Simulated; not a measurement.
# How SiO2 (Cristobalite) absorbs and reflects light, part 2 of 2

Aim: the dielectric function of SiO2 (Cristobalite), and the optical constants that follow from it. The cell comes from an older database entry, whose edges can differ from later determinations, mostly by under a per cent.

DFT, PBE, plane-wave PAW, default files, scalar-relativistic, independent-particle optical response without local fields.

So far, electronic dielectric constant ε∞, mean over x, y and z (by symmetry where fewer were run): step 3 (spectrum) 2.36.

The database entry behind the starting cell lists a temperature of 340 K, so it need not match the best structure at ambient conditions.

## 4. Static response with local fields

Perturbation theory gives the static response with local fields and the functional's kernel, and it needs no empty bands.

This step: DFT, PBE, plane-wave PAW, default files, scalar-relativistic, static field response by perturbation theory with local fields.

Input file input.yaml:

```yaml
crystal:
  lattice:
    - [4.982, 0.0, 0.0]
    - [0.0, 4.982, 0.0]
    - [0.0, 0.0, 6.963]
  atoms:
    - { symbol: Si, position: [0.79897, 0.20103, 0.75] }
    - { symbol: Si, position: [0.70103, 0.70103, 0.5] }
    - { symbol: Si, position: [0.20103, 0.79897, 0.25] }
    - { symbol: Si, position: [0.29897, 0.29897, 0.0] }
    - { symbol: O, position: [0.10347, 0.23989, 0.82187] }
    - { symbol: O, position: [0.26011, 0.60347, 0.07187] }
    - { symbol: O, position: [0.89653, 0.76011, 0.32187] }
    - { symbol: O, position: [0.73989, 0.39653, 0.57187] }
    - { symbol: O, position: [0.60347, 0.26011, 0.92813] }
    - { symbol: O, position: [0.76011, 0.89653, 0.67813] }
    - { symbol: O, position: [0.39653, 0.73989, 0.42813] }
    - { symbol: O, position: [0.23989, 0.10347, 0.17813] }
kpoints:
  mp_grid: { grid: [5, 5, 4] }
scf:
  occupations: { method: fixed }
hamiltonian:
  xc: pbe
  pseudopotentials: { kind: paw }
dielectric: {}
```

Launch:

```
$ dft run input.yaml --threads 4 --pin off --max-ram 8192MiB --backend cpu --events-out ev --progress --plain --runs-dir out
```

Numbers of over 12 decimals in the logs are rounded to 6 here.

What it wrote:

```text
[...]
Crystal: 12 atoms, lattice volume = 172.824 Å³
Basis set: ecut = 420 eV, 3387 PW (Γ), exchange–correlation on 72×72×96 points (8 copies of the dense FFT grid, shifted against one another)
Bands: 44, of which v1, the nominal top of the filled ones, is band 32 counted from 1 (31 counted from 0)
Symmetry: 8 space group operations
k-points: 51 of 100 (irreducible under 1 space group operation, time reversal used)
[...]
SCF iter   1: F=—  HF=-7096.245679 eV  |F-HF|=—  |Δ(HF+E_count)|=         —  Δρ=9.80e-4  dr2=4.69e-4  ethr=1.77e-3  ⟨swp⟩=4.8  Hψ=9579  notcnv=0  defer=482
[...]
SCF iter   8: F=-7096.249645 eV  HF=-7096.249645 eV  |F-HF|=9.09e-13  |Δ(HF+E_count)|=  3.59e-10  Δρ=9.08e-8  dr2=1.09e-11  ethr=1.00e-12  ⟨swp⟩=13.1  Hψ=9920  notcnv=0
SCF 1 converged in 8 iterations: F = -7096.249645 eV  dr2 = 1.09e-11
[...]
DFPT response loops at Γ: preconditioner auto → none (the input reference at scf.mixing.eps_inf says where Resta's filter doesn't serve); β = 0.50; Broyden in place of MSR1
SCF converged after 8 iterations
Free energy (F): -7096.249645 eV
[...]
Internal energy: -7096.249645 eV  (E = F + TS)
E sigma→0 (E₀):  -7096.249645 eV
Fermi energy:    1.347621 eV
[...]
--- Band table (eV; the first three rows and the last of 51) ---
  k-point 0: bands = [... 28 lower, 0.6890, 1.0758, 1.0758, 1.3476, 7.1089, 10.2291, 10.2291, 10.6380, ... 8 higher]
  k-point 1: bands = [... 28 lower, 0.7347, 0.8845, 1.0437, 1.2332, 7.4536, 9.4521, 10.4496, 10.7869, ... 8 higher]
  k-point 2: bands = [... 28 lower, 0.8363, 0.8363, 0.9548, 0.9548, 8.3431, 8.3431, 10.8715, 10.8715, ... 8 higher]
  k-point 50: bands = [... 28 lower, 0.4538, 0.6180, 0.9364, 1.0709, 9.0383, 9.9553, 10.3641, 10.7348, ... 8 higher]
--- Dielectric response (ions clamped): 2 representative field directions + reference, on 51 of 100 k-points (Σ response iterations 19) ---
  k mesh reduced under 1 symmetry operation, with k and −k counted as one. Each operation leaves every solved perturbation unchanged. A smaller set is not considered because the run solves the response to a homogeneous field
  ε∞ (high-frequency dielectric tensor):
        2.259083    -0.000000    -0.000000
       -0.000000     2.259083     0.000000
       -0.000000     0.000000     2.250004
  Born effective charges Z* (e; rows j = field, columns β = displacement):
    site 0:
         3.34298   -0.01845   -0.18590
        -0.01845    3.34298   -0.18590
         0.33785    0.33785    3.30862
    site 1:
         3.34298    0.01845   -0.18590
         0.01845    3.34298    0.18590
         0.33785   -0.33785    3.30862
    site 2:
         3.34298   -0.01845    0.18590
        -0.01845    3.34298    0.18590
        -0.33785   -0.33785    3.30862
    site 3:
         3.34298    0.01845    0.18590
         0.01845    3.34298   -0.18590
        -0.33785    0.33785    3.30862
    site 4:
        -2.30853   -0.21491   -0.82578
        -0.15453   -1.03445   -0.06779
        -0.81978   -0.20562   -1.65431
    site 5:
        -1.03445    0.15453    0.06779
         0.21491   -2.30853   -0.82578
         0.20562   -0.81978   -1.65431
    site 6:
        -2.30853   -0.21491    0.82578
        -0.15453   -1.03445    0.06779
         0.81978    0.20562   -1.65431
    site 7:
        -1.03445    0.15453   -0.06779
         0.21491   -2.30853    0.82578
        -0.20562    0.81978   -1.65431
    site 8:
        -2.30853    0.21491    0.82578
         0.15453   -1.03445   -0.06779
         0.81978   -0.20562   -1.65431
    site 9:
        -1.03445   -0.15453   -0.06779
        -0.21491   -2.30853   -0.82578
        -0.20562   -0.81978   -1.65431
    site 10:
        -2.30853    0.21491   -0.82578
         0.15453   -1.03445    0.06779
        -0.81978    0.20562   -1.65431
    site 11:
        -1.03445   -0.15453    0.06779
        -0.21491   -2.30853    0.82578
         0.20562    0.81978   -1.65431
  Z* charge neutrality: 2.133e-5 e pre-enforcement
  k-mesh period / interband length: 24.9 Å / 1.01 Å = 24.65 at k = (0.0000, 0.0000, 0.0000), direct gap 5.761 eV — 14 or more, which is no proof of convergence
```

Run time: 34 s. Hardware: 4 threads of AMD EPYC 9R14 (Zen 4), shared host; peak memory 1.6 GiB; 2.2 min of CPU time.

Read-outs, printed or worked out from the files:

| Quantity | Value |
| --- | --- |
| electronic dielectric constant ε∞, mean over x, y and z (by symmetry where fewer were run) | 2.256 |

ε∞ with local fields:

```
2.26 0.00 0.00
0.00 2.26 0.00
0.00 0.00 2.25
```

Diagonal elements. Born, by row:

```tsv
atom	Z*xx (e)	Z*yy (e)	Z*zz (e)
Si1	3.343	3.343	3.309
Si2	3.343	3.343	3.309
Si3	3.343	3.343	3.309
Si4	3.343	3.343	3.309
O5	-2.309	-1.034	-1.654
O6	-1.034	-2.309	-1.654
O7	-2.309	-1.034	-1.654
O8	-1.034	-2.309	-1.654
O9	-2.309	-1.034	-1.654
O10	-1.034	-2.309	-1.654
O11	-2.309	-1.034	-1.654
O12	-1.034	-2.309	-1.654
```

Mean Born charges are Si +3.33 and O -1.67, against formal valences of +4 and -2. They fall short of the ionic values, as in covalent bonds.

## 5. Results

| Item | Value |
| --- | --- |
| gap on the path | 5.76 eV |
| least direct gap on the path | 5.76 eV |
| electronic dielectric constant ε∞, mean over x, y and z (by symmetry where fewer were run) (independent particles) | 2.36 |
| absorption onset, first axis (α over 10⁴ cm⁻¹, or the direct gap if that lies higher) | 7.41 eV |
| main peak of Im epsilon, first axis | 10.4 eV |
| electronic dielectric constant ε∞, mean over x, y and z (by symmetry where fewer were run) (static response with local fields) | 2.26 |

What this shows: At this level (PBE, independent particles) SiO2 has a mean ε∞ = 2.36 (2.26 with local fields) and n = 1.54 at 1550 nm (E ∥ x); absorption sets in near 7.4 eV, and Im ε peaks at 10.4 eV (E ∥ x). The gap on the path is direct, 5.76 eV. The absorption coefficient passes 10⁴ cm⁻¹ only at 7.41 eV, 1.65 eV above the least direct gap: the lowest transitions are weak or forbidden for this polarisation, or few states take part. Distinct maxima of Im ε, read by a parabola through the highest points, lie at 9.64 eV (2.2), 10.40 eV (3.7) and 11.79 eV (2.5) for E ∥ x or y. The static values by axis are 2.35 (xy), 2.38 (z). The f-sum over the summed bands holds 33.2 of the cell's 64 electrons outside the frozen cores, 16 of which lie in bands more than 12 eV below the Fermi level, whose transitions come at higher energies. Up to 14 eV the strength has a mean oscillator energy of 11.0 eV, and these transitions give 52 % of ε∞ − 1 along x; the rest comes from higher ones. A film 1 µm thick would pass 91 % of daylight and look colourless in transmission (x = 0.313, y = 0.329). With local fields and the functional's kernel the static response is 2.26 against 2.36 for independent particles (-4 %). In the base spectrum excitons and phonon-assisted transitions are missing, and so are local fields; PBE gaps are as a rule too small, which pulls the onset down and ε∞ up. In the base run ε includes the program's bounded estimate of what the bands above those summed add.

[Logs are printed without paths, hosts, clocks, repeated set-up lines and the standing remarks that a program may print on its own settings, such as how far it seeks lower states.]

[Hosts, paths, dates, database ids (printed as entryN), source tags and the programs' standing remarks are cut or masked in the printed files.]
